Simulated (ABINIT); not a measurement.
# CsH: electron–phonon self-energy of the band edges in ABINIT

Wanted: Fan–Migdal and Debye–Waller terms at the band edges of CsH, and their convergence with the wavevector mesh.

Program: ABINIT 10.8.3. Level of theory: DFT PBEsol, scalar-relativistic, plane waves, PseudoDojo norm-conserving pseudopotentials. Results are calculated unless marked as measured.

The database entry behind the starting cell differs from later determinations by our own check (0.1 to 0.3 % short, probably kX units), so it need not match the best structure at ambient conditions.

### 1. Starting point

It takes space group Fm-3m (No. 225, cubic). The conventional cell has a = 6.376 Å, b = 6.376 Å, c = 6.376 Å, α = 90.00°, β = 90.00°, γ = 90.00°. Nearest to Cs lie 6 H at 3.19 Å. Nearest to H lie 6 Cs at 3.19 Å. Farther neighbours are not listed.

### 2. Relaxing the structure

Gaps and masses hang on the geometry, which is therefore relaxed at this level first.

relax.abi reads:

```
# relaxation
ionmov 2
optcell 2
ecutsm 0.5
dilatmx 1.08
ntime 40
tolmxf 2.0d-06
tolvrs 1.0d-14
prtwf 0
prtden 0
chksymtnons 0

# basis, mesh and filling
ecut 36.0
ngkpt 6 6 6
nshiftk 1
shiftk 0.0 0.0 0.0
istwfk *1
occopt 1
nband 5
nstep 100
diemac 9.0
prtebands 0
prtgsr 0

# cell and atoms
acell 3*1.0 Angstrom
rprim 
    -3.188 0.0 3.188
    0.0 3.188 3.188
    -3.188 3.188 0.0
ntypat 2
znucl 55 1
natom 2
typat 1 2
xred 
    0.0 0.0 0.0
    0.5 0.5 0.5
pp_dirpath "./pseudo"
pseudos "Cs.upf, H.upf"
```

On the command line:

```
> OMP_NUM_THREADS=1 mpirun -n 4 abinit relax.abi > relax.log
```

Numbers of over 12 decimals in the logs are rounded to 6 here.

Output:

```text
- input  file    -> relax.abi
- output file    -> relax.abo
- root for input  files -> relaxi
- root for output files -> relaxo

 Symmetries : space group Fm -3 m (#225); Bravais cF (face-center cubic)
================================================================================
 Values of the parameters that define the memory need of the present run
     intxc =       0    ionmov =       2      iscf =       7    lmnmax =       8
[...]
0.01389    0.11111    0.11111    0.05556
           xangst      0.0000000000E+00  0.0000000000E+00  0.0000000000E+00
[...]
xcart      0.0000000000E+00  0.0000000000E+00  0.0000000000E+00
                      -5.9061066693E+00  5.9061066693E+00  5.9061066693E+00
             xred      0.0000000000E+00  0.0000000000E+00  0.0000000000E+00
                       5.0000000000E-01  5.0000000000E-01  5.0000000000E-01
            znucl       55.00000    1.00000

================================================================================
[key lines of the parts left out:]
pressure_GPa:  -1.2423E-05
Total energy (etotal) [Ha]= -2.39590880905901E+01
```

Wall time 29 s (4 MPI ranks of Arm Neoverse V1, shared host); peak memory 0.11 GiB; 1.9 min of CPU time.

Relaxation path:

```
step  energy less that of the first step (eV)  largest force (eV/Å)  volume (Å³)
   1                                   0.0000                0.0000        64.80
   2                                  -0.0004                0.0000        64.70
   3                                  -0.0065                0.0000        60.82
   4                                  -0.0066                0.0000        61.07
   5                                  -0.0066                0.0000        61.06
```

```
conventional cell, symmetrised  before  after  change
                         a (Å)   6.376  6.251  -2.0 %
                         b (Å)   6.376  6.251  -2.0 %
                         c (Å)   6.376  6.251  -2.0 %
              volume (Å³/atom)   32.40  30.53  -5.8 %
```

Final coordinates:

```xyz
2
Lattice="-3.1254 0.0000 3.1254 0.0000 3.1254 3.1254 -3.1254 3.1254 0.0000" Properties=species:S:1:pos:R:3 pbc="T T T"
Cs    0.0000    0.0000    0.0000
H    -3.1254    3.1254    3.1254
```

This step gave:

| Quantity | Value |
| --- | --- |
| free energy | -651.9600 eV |
| volume per atom | 30.53 Å³ |
| pressure | -1.24e-5 GPa |

The cell shrank by 5.8 % in volume.

### 3. Ground state

The ground state, with its potential written out for the Sternheimer part of the self-energy.

gs.abi reads:

```
# ground state
tolvrs 1.0d-16
prtden 1
prtwf 1

# basis, mesh and filling
ecut 36.0
ngkpt 8 8 8
nshiftk 1
shiftk 0.0 0.0 0.0
istwfk *1
occopt 1
nband 5
nstep 100
diemac 9.0
prtebands 0
prtgsr 0

# cell and atoms
acell 3*1.0 Angstrom
rprim 
    -3.125377055 0.0 3.125377055
    0.0 3.125377055 3.125377055
    -3.125377055 3.125377055 0.0
ntypat 2
znucl 55 1
natom 2
typat 1 2
xred 
    0.0 0.0 0.0
    0.5 0.5 0.5
pp_dirpath "./pseudo"
pseudos "Cs.upf, H.upf"

prtpot 1
```

On the command line:

```
> OMP_NUM_THREADS=1 mpirun -n 4 abinit gs.abi > gs.log
```

Output:

```text
- input  file    -> gs.abi
- output file    -> gs.abo
- root for input  files -> gsi
- root for output files -> gso

 Symmetries : space group Fm -3 m (#225); Bravais cF (face-center cubic)
================================================================================
 Values of the parameters that define the memory need of the present run
     intxc =       0    ionmov =       0      iscf =       7    lmnmax =       8
     lnmax =       8     mgfft =      48  mpssoang =       4    mqgrid =    3001
[...]
0.04688    0.09375    0.04688    0.02344    0.01172
           xangst      0.0000000000E+00  0.0000000000E+00  0.0000000000E+00
[...]
xcart      0.0000000000E+00  0.0000000000E+00  0.0000000000E+00
                      -5.9061066741E+00  5.9061066741E+00  5.9061066741E+00
             xred      0.0000000000E+00  0.0000000000E+00  0.0000000000E+00
                       5.0000000000E-01  5.0000000000E-01  5.0000000000E-01
            znucl       55.00000    1.00000

================================================================================
[key lines of the parts left out:]
pressure_GPa:  -7.7565E-03
```

Run time: 11 s. Hardware: 4 MPI ranks; peak memory 0.1 GiB.

This step gave:

| Item | Value |
| --- | --- |
| free energy | -651.9601 eV |
| pressure | -0.007756 GPa |

The run ends at a pressure of -0.01 GPa.

### 4. Linear response on the coarse mesh

Phonons and first-order potentials on the 4×4×4 mesh, with the field response for the long-range dipole terms.

dfpt.abi reads:

```
ndtset 9

# common to the responses
getwfk_filepath "gso_WFK"
nqpt 1
kptopt 3
rfphon 1
rfatpol 1 2
rfdir 1 1 1
tolvrs 1.0d-08
prtpot 1
prtwf 0
prepgkk 0

# d/dk
qpt1 0.0 0.0 0.0
kptopt1 2
rfphon1 0
rfelfd1 2
iscf1 -3
tolvrs1 0.0
tolwfr1 1.0d-18
prtwf1 1
prtpot1 0

# zone centre: displacements and field
qpt2 0.0 0.0 0.0
kptopt2 2
rfelfd2 3
getddk2 1

# the other wavevectors
qpt3 0.25 0.0 0.0
qpt4 0.5 0.0 0.0
qpt5 0.25 0.25 0.0
qpt6 0.5 0.25 0.0
qpt7 -0.25 0.25 0.0
qpt8 0.5 0.5 0.0
qpt9 -0.25 0.5 0.25
getwfq_filepath3 "gso_WFK"
getwfq_filepath4 "gso_WFK"
getwfq_filepath5 "gso_WFK"
getwfq_filepath6 "gso_WFK"
getwfq_filepath7 "gso_WFK"
getwfq_filepath8 "gso_WFK"
getwfq_filepath9 "gso_WFK"

# basis, mesh and filling
ecut 36.0
ngkpt 8 8 8
nshiftk 1
shiftk 0.0 0.0 0.0
istwfk *1
occopt 1
nband 5
nstep 100
diemac 9.0
prtebands 0
prtgsr 0

# cell and atoms
acell 3*1.0 Angstrom
rprim 
    -3.125377055 0.0 3.125377055
    0.0 3.125377055 3.125377055
    -3.125377055 3.125377055 0.0
ntypat 2
znucl 55 1
natom 2
typat 1 2
xred 
    0.0 0.0 0.0
    0.5 0.5 0.5
pp_dirpath "./pseudo"
pseudos "Cs.upf, H.upf"
```

On the command line:

```
> OMP_NUM_THREADS=1 mpirun -n 4 abinit dfpt.abi > dfpt.log
```

Output:

```text
- input  file    -> dfpt.abi
- output file    -> dfpt.abo
- root for input  files -> dfpti
- root for output files -> dfpto

 DATASET    1 : space group Fm -3 m (#225); Bravais cF (face-center cubic)
================================================================================
 Values of the parameters that define the memory need for DATASET  1 (RF).
     intxc =       0      iscf =      -3    lmnmax =       8     lnmax =       8
     mgfft =      48  mpssoang =       4    mqgrid =    3001     natom =       2
[...]
[...]
                       outvars : Printing only first  50 k-points.
           xangst      0.0000000000E+00  0.0000000000E+00  0.0000000000E+00
[...]
xcart      0.0000000000E+00  0.0000000000E+00  0.0000000000E+00
                      -5.9061066741E+00  5.9061066741E+00  5.9061066741E+00
             xred      0.0000000000E+00  0.0000000000E+00  0.0000000000E+00
                       5.0000000000E-01  5.0000000000E-01  5.0000000000E-01
            znucl       55.00000    1.00000

================================================================================
```

Wall time 45 min (4 MPI ranks); peak memory 0.27 GiB.

ε∞:

```
3.30 0.00 0.00
0.00 3.30 0.00
0.00 0.00 3.30
```

The ε∞ is isotropic, 3.30.

### 5. Bands for the sum, k-mesh 4×4×4

The sum over wavevectors needs wavefunctions at k + q, with a few empty bands.

nscf4_15.abi reads:

```
# bands on the mesh of the sum
iscf -2
getden_filepath "gso_DEN"
tolwfr 1.0d-16
nbdbuf 4
prtwf 1

# basis, mesh and filling
ecut 36.0
ngkpt 4 4 4
nshiftk 1
shiftk 0.0 0.0 0.0
istwfk *1
occopt 1
nband 19
nstep 100
diemac 9.0
prtebands 0
prtgsr 0

# cell and atoms
acell 3*1.0 Angstrom
rprim 
    -3.125377055 0.0 3.125377055
    0.0 3.125377055 3.125377055
    -3.125377055 3.125377055 0.0
ntypat 2
znucl 55 1
natom 2
typat 1 2
xred 
    0.0 0.0 0.0
    0.5 0.5 0.5
pp_dirpath "./pseudo"
pseudos "Cs.upf, H.upf"
```

On the command line:

```
> OMP_NUM_THREADS=1 mpirun -n 4 abinit nscf4_15.abi > nscf4_15.log
```

Output:

```text
- input  file    -> nscf4_15.abi
- output file    -> nscf4_15.abo
- root for input  files -> nscf4_15i
- root for output files -> nscf4_15o

 Symmetries : space group Fm -3 m (#225); Bravais cF (face-center cubic)
================================================================================
 Values of the parameters that define the memory need of the present run
     intxc =       0    ionmov =       0      iscf =      -2    lmnmax =       8
     lnmax =       8     mgfft =      48  mpssoang =       4    mqgrid =    3001
[...]
typat      1  2
              wtk        0.01563    0.12500    0.06250    0.09375    0.37500    0.18750
                         0.04688    0.09375
           xangst      0.0000000000E+00  0.0000000000E+00  0.0000000000E+00
[...]
xcart      0.0000000000E+00  0.0000000000E+00  0.0000000000E+00
                      -5.9061066741E+00  5.9061066741E+00  5.9061066741E+00
             xred      0.0000000000E+00  0.0000000000E+00  0.0000000000E+00
                       5.0000000000E-01  5.0000000000E-01  5.0000000000E-01
            znucl       55.00000    1.00000

================================================================================
```

Wall time 17 s (4 MPI ranks); peak memory 0.08 GiB; 67 s of CPU time.

This step gave:

| Item | Value |
| --- | --- |
| gap on the mesh of this run | 2.066 eV |

### 6. Self-energy, k-mesh 4×4×4, fine mesh 4×4×4

The Fan–Migdal and Debye–Waller terms at the band edges. High empty bands enter by the Sternheimer equation, and the divergence of polar coupling at the zone centre is integrated analytically.

eph_q4.abi reads:

```
# electron-phonon self-energy
optdriver 7
eph_task 4
getddb_filepath "merged_DDB"
getdvdb_filepath "merged_DVDB"
getwfk_filepath "nscf4_15o_WFK"
getpot_filepath "gso_POT"
ddb_ngqpt 4 4 4
eph_ngqpt_fine 4 4 4
eph_stern 1
eph_intmeth 1
zcut 0.01 eV
tmesh 0.0 100.0 9
gw_qprange 0
symsigma 1
eph_frohl_ntheta 12
nfreqsp 241
freqspmax 2.4 eV
prtphdos 0
mixprec 1
boxcutmin 1.1
tolwfr 1.0d-14

# basis, mesh and filling
ecut 36.0
ngkpt 4 4 4
nshiftk 1
shiftk 0.0 0.0 0.0
istwfk *1
occopt 1
nband 15
nstep 100
diemac 9.0
prtebands 0
prtgsr 0

# cell and atoms
acell 3*1.0 Angstrom
rprim 
    -3.125377055 0.0 3.125377055
    0.0 3.125377055 3.125377055
    -3.125377055 3.125377055 0.0
ntypat 2
znucl 55 1
natom 2
typat 1 2
xred 
    0.0 0.0 0.0
    0.5 0.5 0.5
pp_dirpath "./pseudo"
pseudos "Cs.upf, H.upf"
```

mrgddb.in reads:

```
merged_DDB
merged
8
dfpto_DS2_DDB
dfpto_DS3_DDB
dfpto_DS4_DDB
dfpto_DS5_DDB
dfpto_DS6_DDB
dfpto_DS7_DDB
dfpto_DS8_DDB
dfpto_DS9_DDB
```

mrgdv.in reads:

```
merged_DVDB
merged
28
dfpto_DS2_POT1
dfpto_DS2_POT4
dfpto_DS3_POT1
dfpto_DS3_POT2
dfpto_DS3_POT4
dfpto_DS3_POT5
dfpto_DS4_POT1
dfpto_DS4_POT2
dfpto_DS4_POT4
dfpto_DS4_POT5
dfpto_DS5_POT1
dfpto_DS5_POT4
dfpto_DS6_POT1
dfpto_DS6_POT2
dfpto_DS6_POT3
dfpto_DS6_POT4
dfpto_DS6_POT5
dfpto_DS6_POT6
dfpto_DS7_POT1
dfpto_DS7_POT3
dfpto_DS7_POT4
dfpto_DS7_POT6
dfpto_DS8_POT1
dfpto_DS8_POT4
dfpto_DS9_POT1
dfpto_DS9_POT2
dfpto_DS9_POT4
dfpto_DS9_POT5
```

On the command line:

```
> OMP_NUM_THREADS=1 mpirun -n 4 abinit eph_q4.abi > eph_q4.log
```

Output:

```text
- input  file    -> eph_q4.abi
- output file    -> eph_q4.abo
- root for input  files -> eph_q4i
- root for output files -> eph_q4o

 Symmetries : space group Fm -3 m (#225); Bravais cF (face-center cubic)
================================================================================
 Values of the parameters that define the memory need of the present run
     intxc =       0    ionmov =       0      iscf =       7    lmnmax =       8
     lnmax =       8     mgfft =      27  mpssoang =       4    mqgrid =    3001
[...]
tolwfr      1.00000000E-14
            tmesh      0.00000000E+00  1.00000000E+02  9.00000000E+00
            typat      1  2
           xangst      0.0000000000E+00  0.0000000000E+00  0.0000000000E+00
[...]
xcart      0.0000000000E+00  0.0000000000E+00  0.0000000000E+00
                      -5.9061066741E+00  5.9061066741E+00  5.9061066741E+00
             xred      0.0000000000E+00  0.0000000000E+00  0.0000000000E+00
                       5.0000000000E-01  5.0000000000E-01  5.0000000000E-01
             zcut      3.67493222E-04 Hartree
            znucl       55.00000    1.00000

================================================================================
```

Elapsed: 4.6 s, on 4 MPI ranks; peak memory 0.1 GiB; 18 s of CPU time.

Bands 1 to 5 are filled. Self energy, by row:

```
T (K)   k1  k2  k3  band  E_KS (eV)  E_QP (eV)  E_QP - E_KS (eV)  Re Sigma(E_KS) (eV)  Im Sigma(E_KS) (eV)      Z  Fan-Migdal (eV)  Debye-Waller (eV)
    0  0.5   0   0     5      2.263      2.517             0.253                0.278               -0.001  0.912           -2.352               2.63
    0  0.5   0   0     6       4.33      4.097            -0.233               -0.245               -0.001  0.952           -0.251              0.006
  300  0.5   0   0     5      2.263      2.482             0.219                0.258               -0.002  0.849           -4.239              4.497
  300  0.5   0   0     6       4.33      4.133            -0.197               -0.222               -0.001  0.886           -0.567              0.345
  600  0.5   0   0     5      2.263      2.458             0.195                0.255               -0.003  0.764           -7.383              7.639
  600  0.5   0   0     6       4.33      4.165            -0.165               -0.203               -0.002   0.81           -0.907              0.704
```

Non-adiabatic Allen-Heine-Cardona theory, fixed cell. Table of shift of the fundamental gap, on the mass shell by temperature:

```
temperature (K)  shift of the fundamental gap, on the mass shell (meV)
              0                                                   -523
            100                                                   -510
            200                                                   -493
            300                                                   -480
            400                                                   -471
            500                                                   -464
            600                                                   -458
            700                                                   -453
            800                                                   -450
```

### 7. The electron–phonon self-energy, k-mesh 8×8×8, fine mesh 8×8×8

A denser mesh for the sum, with the potentials interpolated from the coarse one.

eph_q8.abi, as its differences from eph_q4.abi of step 6:

```diff
@@ -5,6 +5,6 @@
 getdvdb_filepath "merged_DVDB"
-getwfk_filepath "nscf4_15o_WFK"
+getwfk_filepath "nscf8_15o_WFK"
 getpot_filepath "gso_POT"
 ddb_ngqpt 4 4 4
-eph_ngqpt_fine 4 4 4
+eph_ngqpt_fine 8 8 8
 eph_stern 1
@@ -25,3 +25,3 @@
 ecut 36.0
-ngkpt 4 4 4
+ngkpt 8 8 8
 nshiftk 1
```

On the command line:

```
> OMP_NUM_THREADS=1 mpirun -n 4 abinit eph_q8.abi > eph_q8.log
```

Output:

```text
- input  file    -> eph_q8.abi
- output file    -> eph_q8.abo
- root for input  files -> eph_q8i
- root for output files -> eph_q8o

 Symmetries : space group Fm -3 m (#225); Bravais cF (face-center cubic)
================================================================================
 Values of the parameters that define the memory need of the present run
     intxc =       0    ionmov =       0      iscf =       7    lmnmax =       8
     lnmax =       8     mgfft =      27  mpssoang =       4    mqgrid =    3001
[...]
tolwfr      1.00000000E-14
            tmesh      0.00000000E+00  1.00000000E+02  9.00000000E+00
            typat      1  2
           xangst      0.0000000000E+00  0.0000000000E+00  0.0000000000E+00
[...]
xcart      0.0000000000E+00  0.0000000000E+00  0.0000000000E+00
                      -5.9061066741E+00  5.9061066741E+00  5.9061066741E+00
             xred      0.0000000000E+00  0.0000000000E+00  0.0000000000E+00
                       5.0000000000E-01  5.0000000000E-01  5.0000000000E-01
             zcut      3.67493222E-04 Hartree
            znucl       55.00000    1.00000

================================================================================
```

The job ended after 14 s (4 MPI ranks; peak memory 0.13 GiB; 57 s of CPU time).

Bands 1 to 5 are filled. Self energy, by row:

```
T (K)   k1  k2  k3  band  E_KS (eV)  E_QP (eV)  E_QP - E_KS (eV)  Re Sigma(E_KS) (eV)  Im Sigma(E_KS) (eV)      Z  Fan-Migdal (eV)  Debye-Waller (eV)
    0  0.5   0   0     5      2.263      2.428             0.164                  0.2               -0.002  0.823           -2.432              2.632
    0  0.5   0   0     6       4.33      4.185            -0.144                -0.16               -0.001  0.902           -0.168              0.008
  300  0.5   0   0     5      2.263      2.402             0.139                0.185               -0.003  0.752           -4.542              4.727
  300  0.5   0   0     6       4.33      4.209             -0.12               -0.145               -0.002  0.828           -0.523              0.378
  600  0.5   0   0     5      2.263      2.392             0.128                0.204               -0.006  0.628           -7.896                8.1
  600  0.5   0   0     6       4.33      4.223            -0.107               -0.146               -0.004  0.732           -0.916               0.77
```

Non-adiabatic Allen-Heine-Cardona theory, fixed cell. The shift of the fundamental gap, on the mass shell by temperature:

```
temperature (K)  shift of the fundamental gap, on the mass shell (meV)
              0                                                   -360
            100                                                   -348
            200                                                   -335
            300                                                   -330
            400                                                   -332
            500                                                   -340
            600                                                   -350
            700                                                   -363
            800                                                   -377
```

On the mass shell the zero-point shift moves by +163 meV from the mesh before.

(Continued in part 2 of 3.)

[Launcher and loader lines and one remark on files are left out of these logs.]

[Logs are printed without paths, hosts, clocks, repeated set-up lines and the standing remarks that a program may print on its own settings, such as how far it seeks lower states.]

[Hosts, paths, dates, database ids (printed as entryN), source tags and the programs' standing remarks are cut or masked in the printed files.]
